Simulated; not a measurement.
# Magnetic state of Fe in Fmmm, not its usual structure from several starts

Does Fe in Fmmm, not its usual structure prefer parallel or opposed moments?

Calculated with an electronic-structure code; PBEsol; plane-wave spin-polarised DFT, collinear, PAW, self-consistent single point; PAW set soft_1.

This is not the structure that Fe takes at ambient pressure and room temperature (bcc); it is a model or a phase of other conditions.

## Step 1: The structure

It takes space group Fmmm (No. 69, orthorhombic). Conventional cell: a = 2.997 Å, b = 3.883 Å, c = 3.930 Å, α = 90.00°, β = 90.00°, γ = 90.00°. Fe has 8 Fe at 2.45 to 2.47 Å nearest.

## Step 2: Order 1, typed as ferro +

The density is converged from the given moments; the state reached depends on that start.

All moments start parallel, the simplest order.

Input file input.yaml:

```yaml
crystal:
  lattice:
    - [0.0, 1.9417396906, 1.9651051623]
    - [1.4984397099, 0.0, 1.9651051623]
    - [1.4984397099, 1.9417396906, 0.0]
  atoms:
    - { symbol: Fe, position: [0.0, 0.0, 0.0], spin: 2.8 }
magnetization:
  spin_polarized: true
kpoints:
  mp_grid: { grid: [20, 20, 20] }
hamiltonian:
  xc: pbesol
  pseudopotentials: { kind: paw, paw: { folder: soft_1 }, xc_functional: pbe }
scf:
  occupations: { method: fermi_dirac, width: 0.1 }
  lower_state_search: "off"
checkpoint:
  write: ground.run
  compress: false
  write_wavefunctions: false
  write_every: 100000
```

Launch:

```console
> dft run input.yaml --threads 4 --pin off --max-ram 8192MiB --backend cpu --events-out ev --progress --plain --runs-dir out
```

Numbers of over 12 decimals in the logs are rounded to 6 here.

Output:

```text
Engine: dft, x86_64-unknown-linux-gnu
Pseudopotentials: kind: paw
Pseudopotential: Fe, paw, valence charge 16, recommended cutoff 420 eV (normal), soft_1/Fe.paw
Functional definition: PBEsol
  exchange = pbesol_x
  correlation = pbesol_c
Crystal: 1 atoms, lattice volume = 11.435 Å³
Basis set: ecut = 420 eV, 221 PW (Γ)
Bands: 14, of which v1, the nominal top of the filled ones, is band 8 counted from 1 (7 counted from 0)
Symmetry: 8 space group operations
Space group: Fmmm (ITA 69), of the structure as read, at distance tolerance 2.3e-5 Å
Magnetic group: BNS 69.521 (UNI 619), of the structure as read, at distance tolerance 2.3e-5 Å
k-points: 1166 of 8000
Non-local potential: Fe, projectors of the file, l = 0: 3, l = 1: 2, l = 2: 3, l = 3: 1
PAW form: soft (Blöchl's): semilocal exchange-correlation on the pseudo side does not see the compensation charge
PAW frozen core: Fe, regenerated for the run's functional, and the local potential with it (the file was generated under x = pbe(κ = 0.804, μ = 0.219515), c = pbe(β = 0.066725))
PAW one-centre angular grid: Fe, 590 points (default); XC on 64 Gauss nodes
Initial density: superposition of atomic densities (chi_scale 0.1, normalization cell)
Starting moments: Σ|m| = 2.8 μB on 1 of 1 site
Initial wavefunctions: pseudopotential atomic-orbital guess
Functional: x = pbesol(κ = 0.804, μ = 0.123457), c = pbesol(β = 0.046)
iter 1 solved again at ethr=2.67e-3 eV; its pass at ethr=3.10e-3 eV (dr2=4.27e-1 eV) is discarded
SCF iter   1: F=—  HF=-4448.731892 eV  |F-HF|=—  |Δ(HF+E_count)|=         —  Δρ=7.29e-2 (↑7.29e-2 ↓3.38e-2)  dr2=4.29e-1  dr2_m=1.91e-1  M=2.300 μB ∫|m|=2.319 μB  β_m=0.30  ethr=2.67e-3  ⟨swp⟩=1.0  Hψ=207726  notcnv=0
preconditioner: auto → none  [metal: Δε(μ)=0.003 eV  Ē_g=14.790 eV  σ=0.100 eV  W_gap=0.01  n_scr=0 (ndim 8)  ℏωp=31.1 eV  f_vac=0.000  D(μ)=1.01/eV (n_scr^D=12)]
SCF iter   2: F=—  HF=-4448.735642 eV  |F-HF|=—  |Δ(HF+E_count)|=   3.75e-3  Δρ=2.75e-2 (↑1.93e-2 ↓2.75e-2)  dr2=5.69e-3  dr2_m=5.46e-2  M=2.342 μB ∫|m|=2.372 μB  β_m=0.30  ethr=2.67e-3  ⟨swp⟩=2.6  Hψ=54785  notcnv=0  defer=1
SCF iter   3: F=—  HF=-4448.772513 eV  |F-HF|=—  |Δ(HF+E_count)|=   3.69e-2  Δρ=2.14e-2 (↑2.14e-2 ↓1.98e-2)  dr2=7.22e-3  dr2_m=4.10e-2  M=2.298 μB ∫|m|=2.342 μB  β_m=0.30  ethr=3.55e-5  ⟨swp⟩=2.3  Hψ=75124  notcnv=0  defer=405
SCF iter   4: F=—  HF=-4448.794396 eV  |F-HF|=—  |Δ(HF+E_count)|=   2.19e-2  Δρ=1.59e-2 (↑1.32e-2 ↓1.59e-2)  dr2=2.86e-3  dr2_m=2.15e-2  M=2.285 μB ∫|m|=2.340 μB  β_m=0.30  ethr=3.55e-5  ⟨swp⟩=2.0  Hψ=55436  notcnv=0  defer=408
SCF iter   5: F=—  HF=-4448.808640 eV  |F-HF|=—  |Δ(HF+E_count)|=   1.42e-2  Δρ=1.19e-2 (↑1.13e-2 ↓1.19e-2)  dr2=1.22e-4  dr2_m=1.40e-2  M=2.265 μB ∫|m|=2.329 μB  β_m=0.30  ethr=1.79e-5  ⟨swp⟩=1.4  Hψ=33693  notcnv=0  defer=408
SCF iter   6: F=—  HF=-4448.817158 eV  |F-HF|=—  |Δ(HF+E_count)|=   8.52e-3  Δρ=9.25e-3 (↑8.72e-3 ↓9.25e-3)  dr2=8.47e-5  dr2_m=8.44e-3  M=2.253 μB ∫|m|=2.324 μB  β_m=0.30  ethr=7.62e-7  ⟨swp⟩=2.0  Hψ=50865  notcnv=0  defer=408
SCF iter   7: F=—  HF=-4448.821957 eV  |F-HF|=—  |Δ(HF+E_count)|=   4.80e-3  Δρ=7.22e-3 (↑7.22e-3 ↓7.12e-3)  dr2=1.18e-5  dr2_m=5.38e-3  M=2.241 μB ∫|m|=2.318 μB  β_m=0.30  ethr=5.30e-7  ⟨swp⟩=2.0  Hψ=49131  notcnv=0  defer=408
Mixer restart at iter 7: flushing history
spin-set hold released at iteration 7 (site moments contracting): the magnetisation degrees of freedom join the quasi-Newton model from the next iteration; the mixer history was flushed
SCF iter   8: F=—  HF=-4448.824755 eV  |F-HF|=—  |Δ(HF+E_count)|=   2.80e-3  Δρ=5.65e-3 (↑5.60e-3 ↓5.65e-3)  dr2=4.41e-6  dr2_m=3.31e-3  M=2.233 μB ∫|m|=2.314 μB  β_m=0.65  ethr=7.38e-8  ⟨swp⟩=2.0  Hψ=51283  notcnv=0  defer=409
SCF iter   9: F=—  HF=-4448.828721 eV  |F-HF|=—  |Δ(HF+E_count)|=   3.97e-3  Δρ=1.46e-3 (↑1.46e-3 ↓4.59e-4)  dr2=1.25e-4  dr2_m=7.93e-5  M=2.203 μB ∫|m|=2.297 μB  β_m=0.82  ethr=2.76e-8  ⟨swp⟩=3.1  Hψ=70407  notcnv=0  defer=409
SCF iter  10: F=—  HF=-4448.828839 eV  |F-HF|=—  |Δ(HF+E_count)|=   1.19e-4  Δρ=1.26e-3 (↑1.26e-3 ↓1.17e-3)  dr2=4.45e-4  dr2_m=2.05e-6  M=2.203 μB ∫|m|=2.297 μB  β_m=0.64  ethr=2.76e-8  ⟨swp⟩=3.1  Hψ=63235  notcnv=0  defer=439
SCF iter  11: F=—  HF=-4448.828735 eV  |F-HF|=—  |Δ(HF+E_count)|=   1.05e-4  Δρ=3.77e-4 (↑7.68e-5 ↓3.77e-4)  dr2=1.38e-5  dr2_m=3.01e-6  M=2.200 μB ∫|m|=2.294 μB  β_m=0.82  ethr=2.76e-8  ⟨swp⟩=2.1  Hψ=52990  notcnv=0  defer=446
SCF iter  12: F=—  HF=-4448.828735 eV  |F-HF|=—  |Δ(HF+E_count)|=  6.93e-10  Δρ=1.02e-4 (↑2.12e-5 ↓1.02e-4)  dr2=6.91e-7  dr2_m=3.37e-7  M=2.199 μB ∫|m|=2.292 μB  β_m=0.91  ethr=2.76e-8  ⟨swp⟩=2.0  Hψ=46188  notcnv=0  defer=450
iter 13 met the thresholds in force, and the SCF goes on: an eigenvalue changes by 0.61 meV, over its tolerance of 0.50 meV (output.eigenvalues, Limitations)
SCF iter  13: F=-4448.828735 eV  HF=-4448.828735 eV  |F-HF|=9.90e-9  |Δ(HF+E_count)|=   2.39e-7  Δρ=1.21e-5 (↑3.73e-6 ↓1.21e-5)  dr2=1.20e-8  dr2_m=3.38e-9  M=2.198 μB ∫|m|=2.292 μB  β_m=0.86  ethr=6.25e-10  ⟨swp⟩=1.5  Hψ=82184  notcnv=0
SCF iter  14: F=-4448.828735 eV  HF=-4448.828735 eV  |F-HF|=3.09e-11  |Δ(HF+E_count)|=  9.50e-10  Δρ=1.18e-6 (↑1.18e-6 ↓7.46e-7)  dr2=6.67e-11  dr2_m=5.05e-11  M=2.198 μB ∫|m|=2.292 μB  ethr=7.53e-11  ⟨swp⟩=1.0  Hψ=84178  notcnv=0
SCF 1 converged in 14 iterations: F = -4448.828735 eV  dr2 = 6.67e-11
  greatest PAW one-centre occupation: 1.001 electrons in one spin orbital (limit 2), on the Fe atom at site 0 (counted from 0), in its partial waves of l = 1
SCF converged after 14 iterations
an eigenvalue changed by more than its tolerance at an iteration that met the thresholds in force, so the SCF went on 1 time: the last check found none over its tolerance
Magnetization: 2.1984 μB (9.0992 up, 6.9008 down)
Absolute magnetization: 2.2919 μB (∫|ρ↑−ρ↓|, with the PAW one-centre terms)
Spin contamination: 0.0327 ħ² per cell (⟨S²⟩ above its minimum at these occupations)
Per-site moments (μB) at R_I (Å): [(2.230889, 1.011733)]
Free energy (F): -4448.828735 eV
Harris-Foulkes:  -4448.828735 eV  (|F-HF|=3.09e-11)
Internal energy: -4448.796817 eV  (E = F + TS)
E sigma→0 (E₀):  -4448.812776 eV
Entropy (-TS):   -0.031918 eV (-31.918 meV/atom)
Fermi energy:    18.141074 eV
--- Per-component energies (eV) ---
  E_band       = -216.765717
  E_kinetic    = 330.450863
  E_local      = -2121.300733  (includes V_loc(G=0)·N_el)
  E_nonlocal   = 290.637550
  E_hartree    = 874.351163
  E_xc         = -109.940897
  E_vxc        = -141.805908  (∫ρ·V_xc dr)
  E_paw        = -1350.288008  (= ΣΔE_a)
  E_vpaw       = -323.448689  (= ΣTr[D̂ρ^β])
  E_aug_tail   = -0.000978  (compensation charges beyond the density's cutoff)
  E_ewald      = -2362.884979
  E_core_change = 0.179202  (= ΣΔE_core)
  E_smearing   = -0.031918  (= −TS)
  E_closure    = 0.000000  (closes the sum)
  Σ components = -4448.828735   (vs F -4448.828735, Δ=0.00e0)
```

Run time: 9.7 s. Hardware: 4 threads of Intel Xeon Platinum 8223CL at 3.00GHz (Skylake/Cascade Lake), shared host; peak memory 0.6 GiB.

Site moment by atom:

| atom | site moment (μB) |
| --- | --- |
| Fe1 | 2.23 |

The run ends ferromagnetic, with moments up to 2.23 μB.

## Step 3: Order 2, typed as antiferro q=(0,1/2,1/2) +−

Wavevectors q are in fractions of the reciprocal vectors of the first cell as typed.

Now an order with opposed moments, at the same cutoff and smearing.

This order needs a doubled cell of 2 atoms.

input.yaml, the sections that differ from step 2:

```yaml
crystal:
  lattice:
    - [0.0, 1.9417396906, 1.9651051623]
    - [2.9968794198, 0.0, 3.9302103246]
    - [2.9968794198, 1.9417396906, 1.9651051623]
  atoms:
    - { symbol: Fe, position: [0.0, 0.0, 0.0], spin: 2.8 }
    - { symbol: Fe, position: [0.0, 0.5, 0.0], spin: -2.8 }
kpoints:
  mp_grid: { grid: [20, 10, 20] }
# magnetization, hamiltonian, scf, checkpoint: as in step 2
```

Output:

```text
basis.fft_grid_basis auto: the FFT boxes are laid along the combinations [[1, 0, 0], [0, 1, -1], [-1, 0, 1]] of the cell's own vectors, 2.763, 2.763 and 2.997 Å long. The dense box has 20×20×24 points. Along the cell's own vectors, as sized, it would have 20×36×30, 2.25 times as many. basis.fft_grid_basis: typed keeps the cell's own vectors: state it where this run's energies or levels are differenced outside the engine with another run's, or held beside a run that keeps those vectors.
[...]
Crystal: 2 atoms, lattice volume = 22.871 Å³
Basis set: ecut = 420 eV, 459 PW (Γ), FFT grids on a1, a2−a3, −a1+a3
Bands: 23, of which v1, the nominal top of the filled ones, is band 16 counted from 1 (15 counted from 0)
[... 1 set-up line as in the run before ...]
[...]
k-points: 616 of 4000
[...]
Starting moments: Σ|m| = 5.6 μB on 2 of 2 sites
Starting magnetic order: antiferromagnet; a translation exchanges its spin sublattices: spin-degenerate at every k-point
[...]
SCF iter   1: F=—  HF=-8896.857329 eV  |F-HF|=—  |Δ(HF+E_count)|=         —  Δρ=7.67e-2 (↑7.67e-2 ↓7.67e-2)  dr2=1.07e0  dr2_m=8.73e-1  M=0.000 μB ∫|m|=4.318 μB  β_m=0.30  ethr=3.10e-3  ⟨swp⟩=4.7  Hψ=51333  notcnv=0
[...]
SCF iter  20: F=-8896.930183 eV  HF=-8896.930183 eV  |F-HF|=1.08e-8  |Δ(HF+E_count)|=   3.72e-7  Δρ=7.24e-6 (↑7.24e-6 ↓7.24e-6)  dr2=2.07e-9  dr2_m=8.80e-9  M=0.000 μB ∫|m|=3.050 μB  ethr=2.68e-10  ⟨swp⟩=2.7  Hψ=27939  notcnv=0
SCF 1 converged in 20 iterations: F = -8896.930183 eV  dr2 = 2.07e-9
[...]
SCF converged after 20 iterations
Magnetization: 0.0000 μB (16.0000 up, 16.0000 down)
Absolute magnetization: 3.0503 μB (∫|ρ↑−ρ↓|, with the PAW one-centre terms)
[...]
Per-site moments (μB) at R_I (Å): [(1.468597, 1.011733), (-1.468597, 1.011733)]
Free energy (F): -8896.930183 eV
[...]
Internal energy: -8896.757097 eV  (E = F + TS)
E sigma→0 (E₀):  -8896.843640 eV
Entropy (-TS):   -0.173086 eV (-86.543 meV/atom)
Fermi energy:    18.323033 eV
[...]
```

Run time: 8.1 s. Hardware: 4 threads; peak memory 0.67 GiB.

Site moment by atom:

| atom | site moment (μB) |
| --- | --- |
| Fe1 | 1.47 |
| Fe2 | -1.47 |

The run ends antiferromagnetic, with moments up to 1.47 μB, 364 meV an atom above the first run in free energy.

## Step 4: Run 3 (antiferro q=(1/2,0,1/2) +−)

The density is converged from the given moments; the state reached depends on that start.

The cell is doubled to 2 atoms to hold this order.

This run holds the same structure in another cell (a 2.763 → 5.525 Å, b 4.942 → 2.471 Å, c 4.076 → 4.603 Å, α 34.0 → 57.5°, β 47.3 → 26.3°).

input.yaml, the sections that differ from step 3:

```yaml
crystal:
  lattice:
    - [0.0, 3.8834793812, 3.9302103246]
    - [1.4984397099, 0.0, 1.9651051623]
    - [1.4984397099, 3.8834793812, 1.9651051623]
  atoms:
    - { symbol: Fe, position: [0.0, 0.0, 0.0], spin: 2.8 }
    - { symbol: Fe, position: [0.5, 0.0, 0.0], spin: -2.8 }
kpoints:
  mp_grid: { grid: [10, 20, 20] }
# magnetization, hamiltonian, scf, checkpoint: as in step 3
```

Output:

```text
[...]
Crystal: 2 atoms, lattice volume = 22.871 Å³
Basis set: ecut = 420 eV, 443 PW (Γ)
Bands: 23, of which v1, the nominal top of the filled ones, is band 16 counted from 1 (15 counted from 0)
[... 1 set-up line as in the run before ...]
[...]
k-points: 616 of 4000
[...]
Starting moments: Σ|m| = 5.6 μB on 2 of 2 sites
[...]
SCF converged after 17 iterations
Magnetization: 0.0000 μB (16.0000 up, 16.0000 down)
Absolute magnetization: 3.8464 μB (∫|ρ↑−ρ↓|, with the PAW one-centre terms)
[...]
Per-site moments (μB) at R_I (Å): [(1.857236, 1.011733), (-1.857236, 1.011733)]
Free energy (F): -8897.348735 eV
[...]
Internal energy: -8897.257098 eV  (E = F + TS)
E sigma→0 (E₀):  -8897.302916 eV
Entropy (-TS):   -0.091637 eV (-45.819 meV/atom)
Fermi energy:    18.363396 eV
[...]
```

Elapsed: 8.1 s, on 4 threads; peak memory 0.68 GiB; 30 s of CPU time.

Site moment by atom:

| atom | site moment (μB) |
| --- | --- |
| Fe1 | 1.86 |
| Fe2 | -1.86 |

The run ends antiferromagnetic, with moments up to 1.86 μB, 154 meV an atom above the first run in free energy.

## Step 5: Run 4 (antiferro q=(1/2,1/2,0) +−)

This order needs a doubled cell of 2 atoms.

This run holds the same structure in another cell (b 2.471 → 4.633 Å, c 4.603 → 2.453 Å, α 57.5 → 58.0°, β 26.3 → 56.2°, γ 55.6 → 26.1°).

Changes to input.yaml since step 4:

```diff
@@ -3,4 +3,4 @@
     - [0.0, 3.8834793812, 3.9302103246]
-    - [1.4984397099, 0.0, 1.9651051623]
-    - [1.4984397099, 3.8834793812, 1.9651051623]
+    - [1.4984397099, 1.9417396906, 3.9302103246]
+    - [1.4984397099, 1.9417396906, 0.0]
   atoms:
```

Output:

```text
[...]
Crystal: 2 atoms, lattice volume = 22.871 Å³
Basis set: ecut = 420 eV, 435 PW (Γ)
Bands: 23, of which v1, the nominal top of the filled ones, is band 16 counted from 1 (15 counted from 0)
[... 1 set-up line as in the run before ...]
[...]
k-points: 616 of 4000
[...]
Starting moments: Σ|m| = 5.6 μB on 2 of 2 sites
[...]
SCF converged after 17 iterations
Magnetization: 0.0000 μB (16.0000 up, 16.0000 down)
Absolute magnetization: 3.8915 μB (∫|ρ↑−ρ↓|, with the PAW one-centre terms)
[...]
Per-site moments (μB) at R_I (Å): [(1.878703, 1.011733), (-1.878703, 1.011733)]
Free energy (F): -8897.369131 eV
[...]
Internal energy: -8897.280569 eV  (E = F + TS)
E sigma→0 (E₀):  -8897.324850 eV
Entropy (-TS):   -0.088562 eV (-44.281 meV/atom)
Fermi energy:    18.355289 eV
[...]
```

Run time: 7.4 s. Hardware: 4 threads; peak memory 0.68 GiB; 27 s of CPU time.

The run ends antiferromagnetic, with moments up to 1.88 μB, 144 meV an atom above the first run in free energy.

## Step 6: Start 5: antiferro q=(0,0,1/2) +−

The cell is doubled to 2 atoms to hold this order.

This run holds the same structure in another cell (a 5.525 → 2.763 Å, b 4.633 → 2.471 Å, c 2.453 → 4.905 Å, α 58.0 → 68.3°, γ 26.1 → 55.6°).

input.yaml, the sections that differ from step 5:

```yaml
crystal:
  lattice:
    - [0.0, 1.9417396906, 1.9651051623]
    - [1.4984397099, 0.0, 1.9651051623]
    - [2.9968794198, 3.8834793812, 0.0]
  atoms:
    - { symbol: Fe, position: [0.0, 0.0, 0.0], spin: 2.8 }
    - { symbol: Fe, position: [0.0, 0.0, 0.5], spin: -2.8 }
kpoints:
  mp_grid: { grid: [20, 20, 10] }
# magnetization, hamiltonian, scf, checkpoint: as in step 5
```

Output:

```text
[...]
Crystal: 2 atoms, lattice volume = 22.871 Å³
Basis set: ecut = 420 eV, 439 PW (Γ)
Bands: 23, of which v1, the nominal top of the filled ones, is band 16 counted from 1 (15 counted from 0)
Symmetry: 2 space group operations
[...]
k-points: 2004 of 4000
[...]
Starting moments: Σ|m| = 5.6 μB on 2 of 2 sites
[...]
SCF converged after 17 iterations
Magnetization: 0.0000 μB (16.0000 up, 16.0000 down)
Absolute magnetization: 3.9502 μB (∫|ρ↑−ρ↓|, with the PAW one-centre terms)
[...]
Per-site moments (μB) at R_I (Å): [(1.911976, 1.011733), (-1.911976, 1.011733)]
Free energy (F): -8897.267358 eV
[...]
Internal energy: -8897.158984 eV  (E = F + TS)
E sigma→0 (E₀):  -8897.213171 eV
Entropy (-TS):   -0.108374 eV (-54.187 meV/atom)
Fermi energy:    18.376481 eV
[...]
```

Run time: 24 s. Hardware: 4 threads; peak memory 1.5 GiB; 88 s of CPU time.

The run ends antiferromagnetic, with moments up to 1.91 μB, 195 meV an atom above the first run in free energy.

## Step 7: The states side by side

Lowest of the starts tried; no proof of the ground state. Ranking, by row:

| typed order | final state | order kept | energy over the lowest (meV an atom) | energy (meV a magnetic atom) | largest moment (μB) | net moment (μB a cell) | atoms |
| --- | --- | --- | --- | --- | --- | --- | --- |
| ferro + | ferromagnetic | yes | 0 | 0 | 2.231 | 2.198 | 1 |
| antiferro q=(1/2,1/2,0) +- | antiferromagnetic | yes | 144.2 | 144.2 | 1.879 | 0 | 2 |
| antiferro q=(1/2,0,1/2) +- | antiferromagnetic | yes | 154.4 | 154.4 | 1.857 | 0 | 2 |
| antiferro q=(0,0,1/2) +- | antiferromagnetic | yes | 195.1 | 195.1 | 1.912 | 0 | 2 |
| antiferro q=(0,1/2,1/2) +- | antiferromagnetic | yes | 363.6 | 363.6 | 1.469 | 0 | 2 |

## Step 8: Do the couplings give these energies?

Couplings from a run on the lowest state (constrained moments), the nearest shells, then any above a tenth of the largest J:

| pair | distance (Å) | mean J (meV) | range within the shell (meV) |
| --- | --- | --- | --- |
| Fe–Fe | 2.45 | 13.6 | 0 |
| Fe–Fe | 2.47 | 12.5 | 0 |
| Fe–Fe | 2.76 | 8.27 | 0 |
| Fe–Fe | 3.00 | 11.3 | 0 |
| Fe–Fe | 3.88 | 0.0871 | 0 |
| Fe–Fe | 3.93 | 0.196 | 0 |
| Fe–Fe | 4.08 | -0.212 | 0 |
| Fe–Fe | 4.60 | -2.79 | 0 |
| Fe–Fe | 4.63 | -2.79 | 0 |
| Fe–Fe | 7.36 | 1.95 | 0 |
| Fe–Fe | 7.41 | 1.64 | 0 |

With E = −Σ J e·e over ordered pairs, summed pair by pair out to 10.29 Å, the orders cost (meV a magnetic atom):

| typed order | self-consistent | from the couplings |
| --- | --- | --- |
| ferro + | 0.0 | 0.0 |
| antiferro q=(1/2,1/2,0) +- | 144.2 | 129.2 |
| antiferro q=(1/2,0,1/2) +- | 154.4 | 140.5 |
| antiferro q=(0,0,1/2) +- | 195.1 | 155.5 |
| antiferro q=(0,1/2,1/2) +- | 363.6 | 165.0 |

## Step 9: Outcome

* lowest state found: ferromagnetic (typed ferro +)
* largest site moment in that state: 2.23 μB
* net moment a cell in that state: 2.2 μB
* next state: antiferromagnetic, 144 meV a magnetic atom higher

In words: Of the runs that finished, the ferromagnetic state from the start «ferro +» lies lowest, with moments up to 2.23 μB, 144 meV a magnetic atom below the next, an antiferromagnetic state. The couplings rank the orders as the self-consistent runs do; the largest miss is 199 meV, on an order at 364 meV.

What this leaves open: Only free energies at a smearing of 0.1 eV are compared; with states at the Fermi level the differences shift at zero width. Only 5 distinct end states were reached, which is no proof of the ground state: further patterns and wavevectors are not in the ranking. The cell is a computed entry of a database, at its computed volume; whether it is the phase that this substance takes at low temperature was not checked, so the results belong to this structure alone. The program's own search for lower states was off in the run that this rests on.

[Logs and program files are shortened in this print: banners, set-up blocks, solver, clock and traceback lines can be left out without a mark of their own.]

[Logs are printed without paths, hosts, clocks, repeated set-up lines and the standing remarks that a program may print on its own settings, such as how far it seeks lower states.]

[Hosts, paths, dates, database ids (printed as entryN), source tags and the programs' standing remarks are cut or masked in the printed files.]

[Where a cell is said to come from a database of computed structures, the database is the Materials Project.]
